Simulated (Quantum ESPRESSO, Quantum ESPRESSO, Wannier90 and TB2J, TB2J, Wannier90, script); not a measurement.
## VPt3: a test of exchange couplings that could not be completed

Aim: exchange couplings of VPt3 from a Wannier model, and a test of them on the energies of other orders.

Calculated with Quantum ESPRESSO, Wannier90 and TB2J; PBE, plane waves, collinear spins.

**1. The starting structure**

The structure is tetragonal, space group I4/mmm (No. 139). The conventional cell has a = 3.861 Å, b = 3.861 Å, c = 7.824 Å, α = 90.00°, β = 90.00°, γ = 90.00°. Nearest to V lie 12 Pt at 2.73 to 2.75 Å. Pt has 4 V at 2.73 Å and 8 Pt at 2.75 Å nearest. Nearest to Pt lie 8 Pt at 2.73 to 2.75 Å and 4 V at 2.75 Å. Farther neighbours are not listed.

Coordinates:

```cif
data_structure
_symmetry_space_group_name_H-M 'I4/mmm'
_symmetry_Int_Tables_number 139
_cell_length_a 3.8610
_cell_length_b 3.8610
_cell_length_c 7.8240
_cell_angle_alpha 90.000
_cell_angle_beta 90.000
_cell_angle_gamma 90.000
_cell_volume 116.63
loop_
_atom_site_label
_atom_site_type_symbol
_atom_site_symmetry_multiplicity
_atom_site_Wyckoff_symbol
_atom_site_fract_x
_atom_site_fract_y
_atom_site_fract_z
_atom_site_occupancy
V1 V 2 a 0.00000 0.00000 0.00000 1
Pt1 Pt 2 b 0.50000 0.50000 0.00000 1
Pt2 Pt 4 d 0.00000 0.50000 0.25000 1
```

The cell is taken from the Crystallography Open Database. 

**2. The magnetic state**

Isotropic couplings come from the two spin channels of a collinear state, so this run has no spin–orbit coupling. It also sets the energy scale for the windows.

Starting order: parallel moments.

scf.in

```
&control
  calculation = 'scf', prefix = 'w', outdir = './tmp', pseudo_dir = './pseudo'
/
&system
  ibrav = 0, nat = 4, ntyp = 2
  ecutwfc = 57
  occupations = 'smearing', smearing = 'fd', degauss = 0.003675
  nbnd = 55
  nspin = 2
  starting_magnetization(1) = 0.173
  starting_magnetization(2) = 0.050
/
&electrons
  conv_thr = 1e-09, mixing_beta = 0.4, mixing_mode = 'plain', electron_maxstep = 100
/
CELL_PARAMETERS angstrom
 -1.93050000 1.93050000 3.91200000
 1.93050000 -1.93050000 3.91200000
 1.93050000 1.93050000 -3.91200000
ATOMIC_SPECIES
 V 1.0 V.upf
 Pt 1.0 Pt.upf
ATOMIC_POSITIONS crystal
 V 0.00000000 0.00000000 0.00000000
 Pt 0.50000000 0.50000000 0.00000000
 Pt 0.75000000 0.25000000 0.50000000
 Pt 0.25000000 0.75000000 0.50000000
K_POINTS automatic
 10 10 10 0 0 0
```

Command:

```
$ OMP_NUM_THREADS=1 mpirun -n 4 pw.x -nk 4 -in scf.in > scf.out
```

Numbers of over 12 decimals in the logs are rounded to 6 here.

What it wrote:

```text
[excerpt: banner, timings and solver notes left out]
Program PWSCF v.7.5 starts
     bravais-lattice index     =            0
     lattice parameter (alat)  =       9.0149  a.u.
     unit-cell volume          =     393.5456 (a.u.)^3
     number of atoms/cell      =            4
     number of atomic types    =            2
     number of electrons       =        67.00
     number of Kohn-Sham states=           55
     kinetic-energy cutoff     =      57.0000  Ry
     charge density cutoff     =     228.0000  Ry
     scf convergence threshold =      1.0E-09
     mixing beta               =       0.4000
     number of iterations used =            8  plain     mixing
     Exchange-correlation= PBE
                           (   1   4   3   4   0   0   0)
     celldm(1)=   9.014886  celldm(2)=   0.000000  celldm(3)=   0.000000
     celldm(4)=   0.000000  celldm(5)=   0.000000  celldm(6)=   0.000000
     crystal axes: (cart. coord. in units of alat)
               a(1) = (  -0.404677   0.404677   0.820045 )
               a(2) = (   0.404677  -0.404677   0.820045 )
               a(3) = (   0.404677   0.404677  -0.820045 )
     reciprocal axes: (cart. coord. in units 2 pi/alat)
               b(1) = (  0.000000  1.235554  0.609723 )
               b(2) = (  1.235554  0.000000  0.609723 )
               b(3) = (  1.235554  1.235554  0.000000 )
     PseudoPot. # 1 for V  read from file:
     ./pseudo/V.upf
     Pseudo is Norm-conserving + core correction, Zval = 13.0
     Generated using ONCVPSP code by D. R. Hamann
     PseudoPot. # 2 for Pt read from file:
     ./pseudo/Pt.upf
     Pseudo is Norm-conserving + core correction, Zval = 18.0
     Generated using ONCVPSP code by D. R. Hamann
     atomic species   valence    mass     pseudopotential
     V                13.00     1.00000     V ( 1.00)
     Pt               18.00     1.00000     Pt( 1.00)
     Starting magnetic structure
     atomic species   magnetization
     V               0.173
     Pt              0.050
     16 Sym. Ops., with inversion, found
   Cartesian axes
     site n.     atom                  positions (alat units)
         1        V      tau(   1) = (   0.0000000   0.0000000   0.0000000  )
         2        Pt     tau(   2) = (   0.0000000   0.0000000   0.8200446  )
         3        Pt     tau(   3) = (   0.0000000   0.4046769   0.4100223  )
[... cut ...]
     total magnetization       =     0.71 Bohr mag/cell
     absolute magnetization    =     1.02 Bohr mag/cell
     iteration # 16     ecut=    57.00 Ry     beta= 0.40
     total energy              =    -931.19348151 Ry
     estimated scf accuracy    <          7.3E-09 Ry
     total magnetization       =     0.71 Bohr mag/cell
     absolute magnetization    =     1.02 Bohr mag/cell
     iteration # 17     ecut=    57.00 Ry     beta= 0.40
     total energy              =    -931.19348154 Ry
     estimated scf accuracy    <          2.2E-09 Ry
     total magnetization       =     0.71 Bohr mag/cell
     absolute magnetization    =     1.02 Bohr mag/cell
     iteration # 18     ecut=    57.00 Ry     beta= 0.40
     Magnetic moment per site  (integrated on atomic sphere of radius R)
     atom   1 (R=0.236)  charge= 11.3911  magn=  0.7699
     atom   2 (R=0.236)  charge= 16.0051  magn= -0.0443
     atom   3 (R=0.236)  charge= 15.9800  magn= -0.0448
     atom   4 (R=0.236)  charge= 15.9800  magn= -0.0448
     End of self-consistent calculation
     Number of k-points >= 100: set verbosity='high' to print the bands.
     the Fermi energy is    22.4824 ev
!    total energy              =    -931.19348154 Ry
     estimated scf accuracy    <          1.7E-10 Ry
     smearing contrib. (-TS)   =      -0.00210589 Ry
     internal energy E=F+TS    =    -931.19137565 Ry
     The total energy is F=E-TS. E is the sum of the following terms:
     one-electron contribution =    -201.62807652 Ry
     hartree contribution      =     144.03809905 Ry
     xc contribution           =    -165.61061269 Ry
     ewald contribution        =    -707.99078549 Ry
     total magnetization       =     0.71 Bohr mag/cell
     absolute magnetization    =     1.02 Bohr mag/cell
     convergence has been achieved in  18 iterations
     XML data file, charge density, pseudopotentials, collected wavefunctions
     Called by init_run:
     Called by electrons:
     Called by c_bands:
     Called by *egterg:
     Called by h_psi:
                                        0.00s GPU  (    2779 calls)
     General routines
     Parallel routines
=------------------------------------------------------------------------------=
   JOB DONE.
=------------------------------------------------------------------------------=
=------------------------------------------------------------------------------=
   JOB DONE.
=------------------------------------------------------------------------------=
```

Elapsed: 10 min, on 4 MPI ranks of Arm Neoverse N1, shared host; 41 min of CPU time.

Read from the output:

```
Fermi energy           : 22.48 eV
magnetization          : 0.71 μB
absolute magnetization : 1.02 μB
```

Spin moment in the sphere by atom:

```tsv
atom	spin moment in the sphere (μB)
V1	0.770
Pt2	-0.044
Pt3	-0.045
Pt4	-0.045
```

The run ends ferromagnetic; some typed moments changed sign, turned or fell under 0.15 μB.

**3. Non-self-consistent run**

This interface needs every point of a uniform mesh, without symmetry, and many empty states for the outer window.

nscf.in

```
&control
  calculation = 'nscf', prefix = 'w', outdir = './tmp', pseudo_dir = './pseudo', verbosity = 'low'
/
&system
  ibrav = 0, nat = 4, ntyp = 2
  ecutwfc = 57
  occupations = 'smearing', smearing = 'fd', degauss = 0.003675
  nbnd = 90
  nspin = 2
  starting_magnetization(1) = 0.173
  starting_magnetization(2) = 0.050
  nosym = .true., noinv = .true.
/
&electrons
  conv_thr = 1e-09, mixing_beta = 0.4, mixing_mode = 'plain', electron_maxstep = 100, diago_full_acc = .true.
/
CELL_PARAMETERS angstrom
 -1.93050000 1.93050000 3.91200000
 1.93050000 -1.93050000 3.91200000
 1.93050000 1.93050000 -3.91200000
ATOMIC_SPECIES
 V 1.0 V.upf
 Pt 1.0 Pt.upf
ATOMIC_POSITIONS crystal
 V 0.00000000 0.00000000 0.00000000
 Pt 0.50000000 0.50000000 0.00000000
 Pt 0.75000000 0.25000000 0.50000000
 Pt 0.25000000 0.75000000 0.50000000
K_POINTS crystal
125
 0.0000000000 0.0000000000 0.0000000000 0.00800000
 0.0000000000 0.0000000000 0.2000000000 0.00800000
 0.0000000000 0.0000000000 0.4000000000 0.00800000
 ... (the rest of the uniform mesh)
```

Command:

```
$ OMP_NUM_THREADS=1 mpirun -n 4 pw.x -nk 4 -in nscf.in > nscf.out
```

What it wrote:

```text
[excerpt: banner, timings and solver notes left out]
[banner, memory and clock lines left out]
     bravais-lattice index     =            0
     lattice parameter (alat)  =       9.0149  a.u.
     unit-cell volume          =     393.5456 (a.u.)^3
     number of atoms/cell      =            4
     number of atomic types    =            2
     number of electrons       =        67.00
     number of Kohn-Sham states=           90
     kinetic-energy cutoff     =      57.0000  Ry
     charge density cutoff     =     228.0000  Ry
[...]
new r_m :   0.2361 (alat units)  2.1282 (a.u.) for type    2
     The potential is recalculated from file :
     ./tmp/w.save/charge-density
     Starting wfcs are   40 randomized atomic wfcs +   50 random wfcs
     Band Structure Calculation
     End of band structure calculation
     Number of k-points >= 100: set verbosity='high' to print the bands.
     the Fermi energy is    22.4646 ev
     (compare with:    22.4824 eV, computed in scf)
     XML data file, pseudopotentials, collected wavefunctions
                                        0.00s GPU  (    2340 calls)
                                        0.00s GPU  (    2340 calls)
```

Run time: 11 min. Hardware: 4 MPI ranks; 44 min of CPU time.

**4. The interface to Wannier90, spin up**

Overlaps and projections are written for Wannier90; the same call with spin_component = 'down' serves the other channel.

pw2wan.in

```
&inputpp
  outdir = './tmp', prefix = 'w', seedname = 'w_up'
  write_mmn = .true., write_amn = .true., spin_component = 'up'
/
```

Command:

```
$ OMP_NUM_THREADS=1 mpirun -n 4 pw2wannier90.x -in pw2wan.in > pw2wannier90_up.out
```

What it wrote:

```text
[excerpt: banner, timings and solver notes left out]
[banner, memory and clock lines left out]
     Reading nscf_save data
     ./tmp/w.save/
     IMPORTANT: XC functional enforced from input :
     Exchange-correlation= PBE
                           (   1   4   3   4   0   0   0)
     Any further DFT definition will be discarded
     Please, verify this is what you really want
     Check: negative core charge=   -0.000004
     Reading collected, re-writing distributed wavefunctions
      Spin CASE ( up )
  Wannier mode is: standalone
  -----------------
  *** Reading nnkp
[...]
[... cut ...]
    0.404677    0.000000    0.410022  2  4  1    1.000000
    0.404677    0.000000    0.410022  2  5  1    1.000000
  Reading data about k-point neighbours
  All neighbours are found
  Opening pp-files
  *** Compute  A projections
  Number of local k points =      250
  AMN calculated
  ---------------
  *** Compute  M
  ---------------
  Number of local k points =      250
  MMN calculated
  *** Orbital terms are not computed
  *** SHC terms are not computed
  ----------------
  *** Write bands
  ----------------
  *** Plot info is not printed
  *** Parity info is not printed
  ------------
  *** Stop pp
  ------------
     Internal routines:
     Internal routines:
```

Run time: 95 s. Hardware: 4 MPI ranks; 6.3 min of CPU time.

**5. Wannier90, spin up**

The subspace is chosen for smoothness across the zone with the frozen states kept; with no localisation steps the functions are the projections of the trial orbitals on that subspace.

w_up.win

```
num_wann = 36
num_bands = 74
exclude_bands = 1-16
dis_win_max = 65.93
dis_froz_max = 25.48
dis_num_iter = 100
dis_conv_tol = 1e-7
dis_mix_ratio = 0.8
num_iter = 0
conv_tol = 1e-6
conv_window = 4
num_print_cycles = 50
guiding_centres = true
write_hr = true
write_xyz = true
begin projections
f=0.000000,0.000000,0.000000:s;p;d
f=0.500000,0.500000,0.000000:s;p;d
f=0.750000,0.250000,0.500000:s;p;d
f=0.250000,0.750000,0.500000:s;p;d
end projections
begin unit_cell_cart
ang
 -1.93050000 1.93050000 3.91200000
 1.93050000 -1.93050000 3.91200000
 1.93050000 1.93050000 -3.91200000
end unit_cell_cart
begin atoms_frac
V 0.00000000 0.00000000 0.00000000
Pt 0.50000000 0.50000000 0.00000000
Pt 0.75000000 0.25000000 0.50000000
Pt 0.25000000 0.75000000 0.50000000
end atoms_frac
mp_grid = 5 5 5
begin kpoints
 0.0000000000 0.0000000000 0.0000000000
 0.0000000000 0.0000000000 0.2000000000
 0.0000000000 0.0000000000 0.4000000000
 ... (the rest of the uniform mesh)
end kpoints
```

Command:

```
$ OMP_NUM_THREADS=1 mpirun -n 4 wannier90.x w_up > wannier90_up.out
```

What it wrote:

```text
[excerpt: banners, tables of k-points and intermediate centres left out]
                                    SYSTEM
                                    ------
                              Lattice Vectors (Ang)
                    a_1    -1.930500   1.930500   3.912000
                    a_2     1.930500  -1.930500   3.912000
                    a_3     1.930500   1.930500  -3.912000
                   Unit Cell Volume:      58.31744  (Ang^3)
                        Reciprocal-Space Vectors (Ang^-1)
                    b_1     0.000000   1.627347   0.803066
[...]
 All done: wannier90 exiting
```

Wannier90's subspace iteration was stopped at its cap, which is common practice; the check of the interpolation is the first test of the model.

Numbers from this step:

* gauge-invariant spread: 27.97 Å²
* diagonal spread: 1.58e-4 Å²
* off-diagonal spread: 20.65 Å²
* total spread: 48.63 Å²

Interpolated by postw90 (geninterp) along a path through the zone, the model misses the run's bands near the Fermi energy by 10 meV r.m.s. (59 meV at most).

**6. Wannier90, spin down**

w_dn.win is the same file as w_up.win; the overlaps are those of the other spin channel.

Command:

```
$ OMP_NUM_THREADS=1 mpirun -n 4 wannier90.x w_dn > wannier90_dn.out
```

What it wrote:

```text
[excerpt: banners, tables of k-points and intermediate centres left out]
                                    SYSTEM
                                    ------
                              Lattice Vectors (Ang)
                    a_1    -1.930500   1.930500   3.912000
                    a_2     1.930500  -1.930500   3.912000
                    a_3     1.930500   1.930500  -3.912000
                   Unit Cell Volume:      58.31744  (Ang^3)
                        Reciprocal-Space Vectors (Ang^-1)
                    b_1     0.000000   1.627347   0.803066
[...]
 All done: wannier90 exiting
```

Wannier90's subspace iteration was stopped at its cap, which is common practice; the check of the interpolation is the first test of the model.

Read from the output:

```
gauge-invariant spread : 28.03 Å²
diagonal spread        : 1.47e-4 Å²
off-diagonal spread    : 20.68 Å²
total spread           : 48.72 Å²
```

Interpolated by postw90 (geninterp) along a path through the zone, the model misses the run's bands near the Fermi energy by 8.9 meV r.m.s. (46 meV at most).

**7. Couplings by TB2J**

Command:

```
$ OMP_NUM_THREADS=1 wann2J.py --posfile POSCAR --efermi 22.4824 --kmesh 9 9 9 --elements Pt V --prefix_up w_up --prefix_down w_dn --emin -11.1 --nz 60 --rcut 8 --np 1 --output_path TB2J_results > tb2j.out
```

What it wrote:

```text
TB2J version 0.9.22
Copyright (C) 2018-2026  TB2J group.
This software is distributed with the 2-Clause BSD License, without any warranty. For more details, see the LICENSE file delivered with this software.
Reading atomic structure from file ./POSCAR.
Reading Wannier90 hamiltonian: spin up.
Reading Wannier90 hamiltonian: spin down.
Starting to calculate exchange.
Using CPU for calculation.
starting to prepare eigenvalues and eigenvectors for 729 k-points...
Finished preparing eigenvalues and eigenvectors.
starting to prepare eigenvalues and eigenvectors for 729 k-points...
Finished preparing eigenvalues and eigenvectors.
A gap is found at -10.385938, set emin to it.
Green's function Calculation started.
All calculation finished. The results are in TB2J_results directory.
```

The first shells as TB2J gives them (meV; mean, least and largest), not tested:

```tsv
pair	distance (Å)	pairs	mean	least	largest
Pt-Pt	2.730	8	0.0014	0.0014	0.0014
Pt-V opposed	2.730	8	-0.181	-0.181	-0.181
Pt-Pt	2.748	16	0.0022	0.0022	0.0022
Pt-V opposed	2.748	16	-0.112	-0.112	-0.112
Pt-Pt	3.861	12	1.7e-4	-1.0e-4	3.0e-4
```

[end of part 1 of 2]

[Logs and program files are shortened in this print: banners, set-up blocks, solver, clock and traceback lines can be left out without a mark of their own.]

[Logs are printed without paths, hosts, clocks, repeated set-up lines and the standing remarks that a program may print on its own settings, such as how far it seeks lower states.]

[Hosts, paths, dates, database ids (printed as entryN), source tags and the programs' standing remarks are cut or masked in the printed files.]

[Where a cell is said to come from a database of computed structures, the database is the Materials Project.]

[Lattice constants of own cells that a recipe calls measured were typed without a cited source.]
